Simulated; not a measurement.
# Ti3AlN (Pm-3m): from the cell to its phonons, part 2 of 2

Aim: the vibrations of Ti3AlN (Pm-3m), their spectra, and whether the structure is stable.

DFT PBEsol, scalar-relativistic, plane waves, PAW; PAW set soft_1.

So far. Step 3 (Relaxing to small forces for the phonons): The forces vanish by symmetry and the pressure is 0.004 GPa, within the tolerances set. The cell now holds 13.63 Å³/atom. The relaxed cell has a = 4.085 Å (conventional setting).

## 4. Modes at Γ

The zone centre comes first: it holds the modes that light can see, as far as symmetry allows. No field response is asked, since the mesh shows no gap.

Contents of input.yaml:

```yaml
crystal:
  lattice:
    - [4.0851116483, 0.0, 0.0]
    - [0.0, 4.0851116483, 0.0]
    - [0.0, 0.0, 4.0851116483]
  atoms:
    - { symbol: Ti, position: [0.5, 0.0, 0.5] }
    - { symbol: Ti, position: [0.5, 0.5, 0.0] }
    - { symbol: Ti, position: [0.0, 0.5, 0.5] }
    - { symbol: Al, position: [0.0, 0.0, 0.0] }
    - { symbol: "N", position: [0.5, 0.5, 0.5] }
kpoints:
  mp_grid: { grid: [12, 12, 12] }
hamiltonian:
  xc: pbesol
  pseudopotentials: { kind: paw, paw: { folder: soft_1 }, xc_functional: pbe }
scf:
  occupations: { method: methfessel_paxton, width: 0.2 }
output:
  eigenvalues: true
phonons:
  method: dfpt
```

Started as:

```console
$ dft run input.yaml --threads 4 --pin off --max-ram 10240MiB --backend cpu --events-out ev --progress --plain --runs-dir out
```

Numbers of over 12 decimals in the logs are rounded to 6 here.

Log:

```text
zone centre: on kpoints.mp_grid the ground state, and the responses unless they are solved on pairs of k-points, stand on 343 of the mesh's 1728 k-points, reduced under 8 symmetry operations, with k and −k counted as one. Each operation leaves every solved displacement unchanged or reverses it
[...]
Crystal: 5 atoms, lattice volume = 68.173 Å³
Basis set: ecut = 420 eV, 1357 PW (Γ), exchange–correlation on 60×60×60 points (8 copies of the dense FFT grid, shifted against one another)
Bands: 27, of which v1, the nominal top of the filled ones, is band 22 counted from 1 (21 counted from 0)
Symmetry: 48 space group operations
k-points: 343 of 1728 (irreducible under 8 space group operations)
[...]
SCF iter   1: F=—  HF=-8330.241615 eV  |F-HF|=—  |Δ(HF+E_count)|=         —  Δρ=3.83e-2  dr2=1.03e0  ethr=3.10e-3  ⟨swp⟩=4.6  Hψ=32902  notcnv=0
[...]
SCF iter  11: F=-8329.934616 eV  HF=-8329.934616 eV  |F-HF|=1.82e-12  |Δ(HF+E_count)|=    0.00e0  S|Δr|=    0.00e0  Δρ=2.83e-8  dr2=6.02e-13  ethr=1.00e-12  ⟨swp⟩=5.2  Hψ=37153  notcnv=0
SCF 1 converged in 11 iterations: F = -8329.934616 eV  dr2 = 6.02e-13
[...]
DFPT response loops at Γ: preconditioner auto → Kerker (q_TF=auto, 2.536 Å⁻¹) (partly filled bands, converged f_vac=0.000); β = 1.00, the filter's whole step (`scf.mixing.beta` (0.50) is not read by the response loops under this deck's `scf.mixing.preconditioner`; to damp them name `kerker` or `kerker_dos`, under which they read `scf.mixing.beta`, and type it under 1.00, their step now; both keys bind the ground state too); Broyden in place of MSR1
SCF converged after 11 iterations
[...]
Free energy (F): -8329.934616 eV
[...]
Internal energy: -8329.944613 eV  (E = F + TS)
E sigma→0 (E₀):  -8329.937115 eV
Entropy (-TS):   0.009996 eV (1.999 meV/atom)
Fermi energy:    13.386559 eV
[...]
--- Band table (eV; the first three rows and the last of 343) ---
  k-point 0: bands = [... 18 lower, 11.2289, 11.4945, 11.4945, 11.4945, 14.6553, 14.6553, 14.6553, 15.0386, ... 1 higher]
  k-point 1: bands = [... 18 lower, 11.2925, 11.5202, 11.5202, 11.5210, 14.4777, 14.4777, 14.6108, 14.6318, ... 1 higher]
  k-point 2: bands = [... 18 lower, 11.4773, 11.5688, 11.5688, 11.5972, 14.1793, 14.3333, 14.3333, 14.4858, ... 1 higher]
  k-point 342: bands = [... 18 lower, 11.6737, 11.6737, 12.9674, 12.9674, 12.9674, 13.6431, 13.6431, 13.6431, ... 1 higher]
--- Phonons (Γ-DFPT): 4 representative perturbations + reference, on 343 of 1728 k-points (Σ response iterations 12) ---
  k mesh reduced under 8 symmetry operations, with k and −k counted as one. Each operation leaves every solved displacement unchanged or reverses it
  ASR residual: 3.222e-5 → 0.000e0 eV/Å²; symmetrization residual: 3.667e-6 eV/Å²
  ASR residual per site (eV/Å²): 3.22e-5 3.22e-5 3.22e-5 1.28e-6 1.64e-5
  Γ frequencies (cm⁻¹): 0.00 0.00 0.00 158.32 158.32 158.32 266.27 266.27 266.27 276.49 276.49 276.49 656.94 656.94 656.94
  non-analytic LO–TO correction: not included (Born effective charges unavailable; polar crystals: no LO–TO splitting at Γ)
```

Wall time 98 s (4 threads of Arm Neoverse V1, shared host); peak memory 2.5 GiB; 6.2 min of CPU time.

Numbers from this step:

| Property | Result |
| --- | --- |
| sum-rule residual before enforcement | 3.22e-5 eV/Å² |
| point group | m-3m |
| highest optical mode at the zone centre (no LO-TO term) | 656.9 cm⁻¹ |
| lowest optical zone-centre mode | 158.3 cm⁻¹ |

Patterns of degenerate modes are one choice out of their space. The modes at Γ (shares of kinetic energy by element, %):

```tsv
mode	frequency (cm⁻¹)	symmetry	Ti %	Al %	N %
1	0.0	acoustic	78	15	8
2	0.0	acoustic	78	15	8
3	0.0	acoustic	78	15	8
4	158.3	T1u	74	6	20
5	158.3	T1u	74	6	20
6	158.3	T1u	74	6	20
7	266.3	T2u	100	0	0
8	266.3	T2u	100	0	0
9	266.3	T2u	100	0	0
10	276.5	T1u	18	79	3
11	276.5	T1u	18	79	3
12	276.5	T1u	18	79	3
13	656.9	T1u	29	1	70
14	656.9	T1u	29	1	70
15	656.9	T1u	29	1	70
```

Displacements in mode 4 (158.3 cm⁻¹), the largest set to 1:
```
Ti1 -0.58 -0.07  0.00
Ti2 -0.58  0.06  0.00
Ti3  0.65  0.06  0.00
Al4  0.38 -0.04  0.00
N5   1.00 -0.11  0.00
```

Displacements in mode 9 (266.3 cm⁻¹), the largest set to 1:
```
Ti1  1.00  0.00  0.05
Ti2 -1.00  0.00  0.00
Ti3  0.00  0.00 -0.05
Al4  0.00  0.00  0.00
N5   0.00  0.00  0.00
```

Before it was imposed, the acoustic sum rule was missed by 3.2e-5 eV/Å². Small misses are needed for a sound result but don't prove that mesh and cutoff are converged. The lowest optical mode is real, 158 cm⁻¹.

## 5. Phonons on a q mesh

Stability and thermal properties need the whole zone. Linear response on a 4×4×4 q mesh gives force constants as far as a supercell of that size would.

Edit input.yaml of step 4 so:

```diff
@@ -22 +22,8 @@
   method: dfpt
+  qmesh: [4, 4, 4]
+  temperatures: { t_max: 1000, t_step: 50 }
+  qpath:
+    path:
+      - [[0.0, 0.0, 0.0], [0.0, 0.5, 0.0], [0.5, 0.5, 0.0], [0.0, 0.0, 0.0], [0.5, 0.5, 0.5], [0.0, 0.5, 0.0]]
+      - [[0.5, 0.5, 0.5], [0.5, 0.5, 0.0]]
+    npoints: 10
```

Log:

```text
[...]
Crystal: 5 atoms, lattice volume = 68.173 Å³
Basis set: ecut = 420 eV, 1357 PW (Γ), exchange–correlation on 60×60×60 points (8 copies of the dense FFT grid, shifted against one another)
Bands: 27, of which v1, the nominal top of the filled ones, is band 22 counted from 1 (21 counted from 0)
Symmetry: 48 space group operations
k-points: 84 of 1728
[...]
SCF iter   1: F=—  HF=-8330.241624 eV  |F-HF|=—  |Δ(HF+E_count)|=         —  Δρ=3.83e-2  dr2=1.03e0  ethr=3.10e-3  ⟨swp⟩=4.6  Hψ=8069  notcnv=0
[...]
SCF iter  11: F=-8329.934616 eV  HF=-8329.934616 eV  |F-HF|=0.00e0  |Δ(HF+E_count)|=  5.46e-12  S|Δr|=    0.00e0  Δρ=2.80e-8  dr2=5.89e-13  ethr=1.00e-12  ⟨swp⟩=5.2  Hψ=9010  notcnv=0
SCF 1 converged in 11 iterations: F = -8329.934616 eV  dr2 = 5.89e-13
[...]
SCF iter   1: F=—  HF=-8329.934618 eV  |F-HF|=—  |Δ(HF+E_count)|=         —  Δρ=3.29e-7  dr2=7.32e-11  ethr=7.96e-8  ⟨swp⟩=3.4  Hψ=14367  notcnv=0
eigensolver tolerance schedule: the retry pair's looser diagonalisation over-reported the residual by 478458.53 of it (diagonalisation noise at an unbounded share of the residual, at the tolerance the schedule requests for it); recorded, not acted on — ethr = c·dr2/N_el stays at c = 1.0e-1
[...]
SCF iter   2: F=—  HF=-8329.934616 eV  |F-HF|=—  |Δ(HF+E_count)|=   1.82e-6  S|Δr|=    0.00e0  Δρ=2.35e-7  dr2=4.12e-11  ethr=1.00e-12  ⟨swp⟩=3.2  Hψ=5107  notcnv=0
[...]
SCF iter   4: F=-8329.934616 eV  HF=-8329.934616 eV  |F-HF|=1.82e-12  |Δ(HF+E_count)|=  3.64e-12  S|Δr|=    0.00e0  Δρ=6.72e-8  dr2=3.27e-12  ethr=1.00e-12  ⟨swp⟩=2.0  Hψ=3161  notcnv=0
SCF 2 converged in 4 iterations: F = -8329.934616 eV  dr2 = 3.27e-12
[...]
phonons: the bands overlap, so this run is a metal and interpolates without the dipole-dipole term. If the crystal is really an insulator or semiconductor, its LO-TO splitting is missing
NSCF: frozen V_eff on 84 k-points
[...]
DFPT response loops at q = (0, 0, 0) (fractional): preconditioner auto → Kerker (q_TF=auto, 2.536 Å⁻¹) (partly filled bands, converged f_vac=0.000); β = 1.00, the filter's whole step (`scf.mixing.beta` (0.50) is not read by the response loops under this deck's `scf.mixing.preconditioner`; to damp them name `kerker` or `kerker_dos`, under which they read `scf.mixing.beta`, and type it under 1.00, their step now; both keys bind the ground state too); Broyden in place of MSR1
[...]
SCF converged after 11 iterations
[...]
Free energy (F): -8329.934616 eV
[...]
Internal energy: -8329.944613 eV  (E = F + TS)
E sigma→0 (E₀):  -8329.937115 eV
Entropy (-TS):   0.009996 eV (1.999 meV/atom)
Fermi energy:    13.386559 eV
[...]
--- Band table (eV; the first three rows and the last of 84) ---
  k-point 0: bands = [... 18 lower, 11.2289, 11.4945, 11.4945, 11.4945, 14.6553, 14.6553, 14.6553, 15.0386, ... 1 higher]
  k-point 1: bands = [... 18 lower, 11.2925, 11.5202, 11.5202, 11.5210, 14.4777, 14.4777, 14.6108, 14.6318, ... 1 higher]
  k-point 2: bands = [... 18 lower, 11.4773, 11.5688, 11.5688, 11.5972, 14.1793, 14.3333, 14.3333, 14.4858, ... 1 higher]
  k-point 83: bands = [... 18 lower, 11.6737, 11.6737, 12.9674, 12.9674, 12.9674, 13.6431, 13.6431, 13.6431, ... 1 higher]
--- Phonons (Γ-DFPT): 4 representative perturbations + reference (Σ response iterations 12) ---
  ASR residual: 1.013e-5 → 0.000e0 eV/Å²; symmetrization residual: 1.303e-6 eV/Å²
  ASR residual per site (eV/Å²): 1.01e-5 1.01e-5 1.01e-5 3.28e-7 7.37e-6
[...]
--- Phonons (arbitrary-q DFPT): 10 irreducible q on the 4×4×4 mesh ---
  q = [0.0000, 0.0000, 0.0000] (star 1, of the zone-centre solve; hermiticity 1.04e-7, symmetrization 8.19e-13): -0.00 0.00 0.00 158.32 158.32 158.32 266.27 266.27 266.27 276.49 276.49 276.49 656.94 656.94 656.94
  q = [0.0000, 0.0000, 0.2500] (star 6, 9 solved perturbations in 4536 linear systems a pass and spin channel, the states on 588 of 1728 k-point pairs; hermiticity 2.59e-7, symmetrization 6.65e-13): 73.42 73.42 108.69 189.22 189.22 225.42 230.01 238.80 238.80 273.75 273.75 293.31 628.15 659.10 659.10
[...]
q = [0.0000, 0.2500, -0.5000] (star 12, 15 solved perturbations on 588 of 1728 k-point pairs; hermiticity 1.66e-7, symmetrization 1.64e-14): 43.85 144.68 160.01 162.96 171.57 195.60 220.05 249.66 271.57 280.83 281.09 356.73 584.04 629.67 646.89
[...]
sum rule: each row above includes the acoustic sum rule's correction from the zone centre's row sums; it moved no ω² by more than (0.38 cm⁻¹)²
  mesh force constants: q→R imaginary residual 4.47e-19; ASR residual 1.013e-5 → 0.000e0 eV/Å²; symmetrization residual 3.197e-14 eV/Å²
  interpolated dispersion: 62 rows × 15 modes
  density of states and harmonic sums: on the 16×16×16 q-mesh, interpolated from the force constants of a 4×4×4 supercell (no non-analytic term)
  largest difference from the sums on the solved wave vectors: F 3.36e-4 eV, S 3.98e-7 and C_V 1.14e-6 eV/K
  zero-point energy: 0.274905 eV/cell   skipped modes (ω ≤ 0): 35, of them read as no rigid motion or as one in doubt: 32 (1.853e-1 modes/cell left out, lowest -108.18 cm⁻¹)   left out of the sums: 1.24e-2 of the cell's modes: C_V's classical limit lies that fraction below 3 k_B per atom; for a crystal, a wire or a layer, F and S can be off by more, and a phonons.interpolated_qmesh denser along its periods is the remedy for the sampling
```

It took 47 min on 4 threads; peak memory 6.5 GiB; 3 h of CPU time.

Numbers from this step:

```
sum-rule residual before enforcement                    : 1.01e-5 eV/Å²
lowest frequency on the path                            : -108.2 cm⁻¹
highest frequency on the path or at a solved wavevector : 659.3 cm⁻¹
lowest mode on the q mesh (acoustic modes at Γ apart)   : -108.2 cm⁻¹
```

Frequencies (cm⁻¹) solved at each irreducible wavevector; negative means imaginary. Frequencies by wavevector, by row:

```tsv
q in reciprocal lattice units	star	mode 1	mode 2	mode 3	mode 4	mode 13	mode 14	mode 15
0 0 0	1	0	0	0	158.3	656.9	656.9	656.9
0 0 0.25	6	73.4	73.4	108.7	189.2	628.1	659.1	659.1
0 0 -0.5	3	144.6	146.8	146.8	161.7	586.9	658.8	658.8
0 0.25 0.25	12	52.2	95	160.2	192.6	627.3	627.9	652.4
0 0.25 -0.5	12	43.9	144.7	160	163	584	629.7	646.9
0 -0.5 -0.5	3	-108.2	153.6	153.6	156.3	588	588	634.4
0.25 0.25 0.25	8	90.7	90.7	177.7	195.5	623.8	623.8	625.3
0.25 0.25 -0.5	12	75.7	119	143.8	185.7	585.4	622.6	625.3
0.25 -0.5 -0.5	6	-17	123	123	196.8	590.4	590.4	620.9
-0.5 -0.5 -0.5	1	89.9	89.9	89.9	206.4	601.4	601.4	601.4
```

Interpolated from a 4×4×4 q mesh. Phonon branches along the path, in cm⁻¹:

```tsv
point	branch 1	branch 2	branch 3	branch 4	branch 12	branch 13	branch 14	branch 15
Γ	0	0	0	158	276	657	657	657
halfway	73	73	109	189	293	628	659	659
X	145	147	147	162	354	587	659	659
halfway	44	145	160	163	357	584	630	647
M	-108	154	154	156	380	588	588	634
halfway	52	95	160	193	296	627	628	652
Γ	0	0	0	158	276	657	657	657
halfway	91	91	178	196	308	624	624	625
R	90	90	90	206	434	601	601	601
halfway	76	119	144	186	367	585	623	625
X	145	147	147	162	354	587	659	659
jump to R	90	90	90	206	434	601	601	601
halfway	-17	123	123	197	399	590	590	621
M	-108	154	154	156	380	588	588	634
```

Tetrahedra on a 16×16×16 mesh, mean over bins of 10 cm-1. Interpolated from a 4×4×4 q mesh. Phonon density of states against wavenumber; read off at these points:

```tsv
wavenumber (cm⁻¹)	phonon density of states (1/cm⁻¹/cell)
-105	4.1e-4
-75	0.00196
-55	0.00201
-25	0.00144
5	0.00169
25	0.00296
55	0.0140
85	0.0155
105	0.0192
135	0.026
165	0.0430
185	0.0613
195	0.0927
215	0.0645
245	0.0285
265	0.0315
275	0.129
295	0.0557
315	0.0133
345	0.0113
375	0.00796
395	0.00282
425	6.7e-4
455	0
475	0
505	0
535	0
555	0
585	0.0272
595	0.0425
615	0.0312
635	0.0422
645	0.0458
665	4.0e-5
```

The partial phonon density of states has structure finer than the step of the table below, so its rows give means over 25 cm⁻¹, whole bins alone (the curve runs from -114 to 689 cm⁻¹). Peaks (cm⁻¹: height): Al 274.7: 0.0845; N 193.8: 0.00536, 593.1: 0.0385, 648.7: 0.0347; Ti 193.8: 0.0664, 289.8: 0.0257, 355.5: 0.0141, 648.7: 0.0115.

Phonopy on the run's constants, 13x13x13 mesh, Gaussian sigma 5.7 cm-1. Interpolated from a 4×4×4 q mesh. Table of partial phonon density of states by wavenumber; means over each step; values in 1/cm⁻¹/cell:

```tsv
wavenumber (cm⁻¹)	Al	N	Ti
-100	1.7e-6	0	0.00104
-75	1.0e-5	0	0.00204
-50	2.1e-5	0	0.00228
-25	2.6e-5	0	0.00185
0	1.4e-5	7.7e-6	1.9e-4
25	1.9e-4	8.1e-5	0.00296
50	7.4e-4	2.5e-4	0.00985
75	1.0e-3	3.5e-4	0.0177
100	7.7e-4	4.2e-4	0.0165
125	6.3e-4	6.1e-4	0.0224
150	0.00116	0.00107	0.0309
175	0.00350	0.00220	0.0406
200	0.00883	0.00480	0.0604
225	0.00503	0.00280	0.0405
250	0.00576	0.00212	0.0197
275	0.0641	0.00176	0.0211
300	0.0256	0.00104	0.0216
325	0.00205	7.6e-4	0.00716
350	1.1e-4	8.0e-4	0.0113
375	4.1e-6	4.4e-4	0.00733
400	0	1.4e-4	0.00244
425	0	2.6e-5	7.1e-4
450	0	0	1.7e-5
475	0	0	0
500	0	0	0
525	0	0	0
550	0	0	0
575	4.7e-5	0.00838	1.7e-4
600	1.5e-4	0.0328	0.00247
625	8.6e-5	0.0285	0.00653
650	8.1e-5	0.0287	0.00945
675	7.7e-6	0.00188	6.8e-4
```

Symmetry leaves 10 wavevectors to solve. The lowest mode among them, the acoustic zeros apart, lies at q = (0, -0.5, -0.5) and is imaginary, 108.2i cm⁻¹, so the energy falls along it.

## 6. Another isotope, element N, natural mass 14.007 amu

An isotope changes the mass and not the force constants, so no new electronic calculation is needed; the shifts show which modes move this element.

The same force constants with the mass of N changed from 14.007 to 15.000 u (phonopy, no LO-TO term). Both lists are sorted by frequency; levels can cross, so a row need not hold one and the same mode. Modes under 3 cm⁻¹ are left out. Isotope shifts, by row, the first 40 of 57 rows:

```tsv
q	rank	natural mass (cm⁻¹)	changed mass (cm⁻¹)
0 0 0	4	158.3	157.2
0 0 0	5	158.3	157.2
0 0 0	6	158.3	157.2
0 0 0	7	266.3	266.3
0 0 0	8	266.3	266.3
0 0 0	9	266.3	266.3
0 0 0	10	276.5	276.2
0 0 0	11	276.5	276.2
0 0 0	12	276.5	276.2
0 0 0	13	656.9	641.6
0 0 0	14	656.9	641.6
0 0 0	15	656.9	641.6
0 0 0.25	1	73.42	73.23
0 0 0.25	2	73.42	73.23
0 0 0.25	3	108.7	108.7
0 0 0.25	4	189.2	187.9
0 0 0.25	5	189.2	187.9
0 0 0.25	6	225.4	225.4
0 0 0.25	7	230	228.7
0 0 0.25	8	238.8	238.8
0 0 0.25	9	238.8	238.8
0 0 0.25	10	273.8	273.7
0 0 0.25	11	273.8	273.7
0 0 0.25	12	293.3	292.7
0 0 0.25	13	628.1	611.7
0 0 0.25	14	659.1	643.1
0 0 0.25	15	659.1	643.1
0 0 -0.5	1	144.6	144.6
0 0 -0.5	2	146.8	146
0 0 -0.5	3	146.8	146
0 0 -0.5	4	161.7	161.7
0 0 -0.5	5	161.7	161.7
0 0 -0.5	6	182.4	182.4
0 0 -0.5	7	202.2	201.5
0 0 -0.5	8	202.2	201.5
0 0 -0.5	9	273.7	273.7
0 0 -0.5	10	273.7	273.7
0 0 -0.5	11	277.6	277.6
0 0 -0.5	12	354.2	354.2
0 0 -0.5	13	586.9	567.2
```

A mode of this element alone would shift by -3.37 %. The highest zone-centre frequency without the field goes from 656.9 to 641.6 cm⁻¹ (-2.3 %). The product of the frequency ratios over all optical modes at Γ is 0.910; the product rule, (m/m′)^(3k/2) (M′/M)^(3/2) with k = 1 such atoms and M the mass of the cell, gives 0.910.

## 7. Another isotope, element Ti, natural mass 47.867 amu

The same for Ti, from 47.87 to 49.94 u.

A mode of this element alone would shift by -2.10 %. The highest zone-centre frequency without the field goes from 656.9 to 652.9 cm⁻¹ (-0.6 %). The product of the frequency ratios over all optical modes at Γ is 0.868; the product rule, (m/m′)^(3k/2) (M′/M)^(3/2) with k = 3 such atoms and M the mass of the cell, gives 0.868.

## 8. Outcome

| Item | Value |
| --- | --- |
| space group after relaxation (within 0.01 Å) | Pm-3m |
| volume per atom | 13.6 Å³ |
| electronic character | no gap on this mesh |
| highest optical mode at the zone centre (no LO-TO term) | 657 cm⁻¹ |
| lowest optical zone-centre mode | 158 cm⁻¹ |
| lowest mode on the q mesh (acoustic modes at Γ apart) | -108 cm⁻¹ |
| highest frequency on the path or at a solved wavevector | 659 cm⁻¹ |
| imaginary modes on the 4×4×4 q mesh | yes |

**Reading.** Modes are clearly imaginary (beyond 10i cm⁻¹) at 2 of the 10 irreducible wavevectors, most at q = (0, -0.5, -0.5) (108.2i cm⁻¹), so this structure is not a minimum of the energy. The optical modes at Γ span 158 to 657 cm⁻¹. The highest mode in this list at Γ, 656.9 cm⁻¹, has its largest share on N (70 % of the kinetic energy). With no gap, or one that is small against the smearing, the frequencies hang on the k mesh and the smearing, most of all near Kohn anomalies. The PAW files were made for PBE and serve the other functionals too. These are harmonic frequencies at zero temperature: anharmonic shifts, linewidths and thermal expansion are left out.

[Logs are printed without paths, hosts, clocks, repeated set-up lines and the standing remarks that a program may print on its own settings, such as how far it seeks lower states.]

[Hosts, paths, dates, database ids (printed as entryN), source tags and the programs' standing remarks are cut or masked in the printed files.]
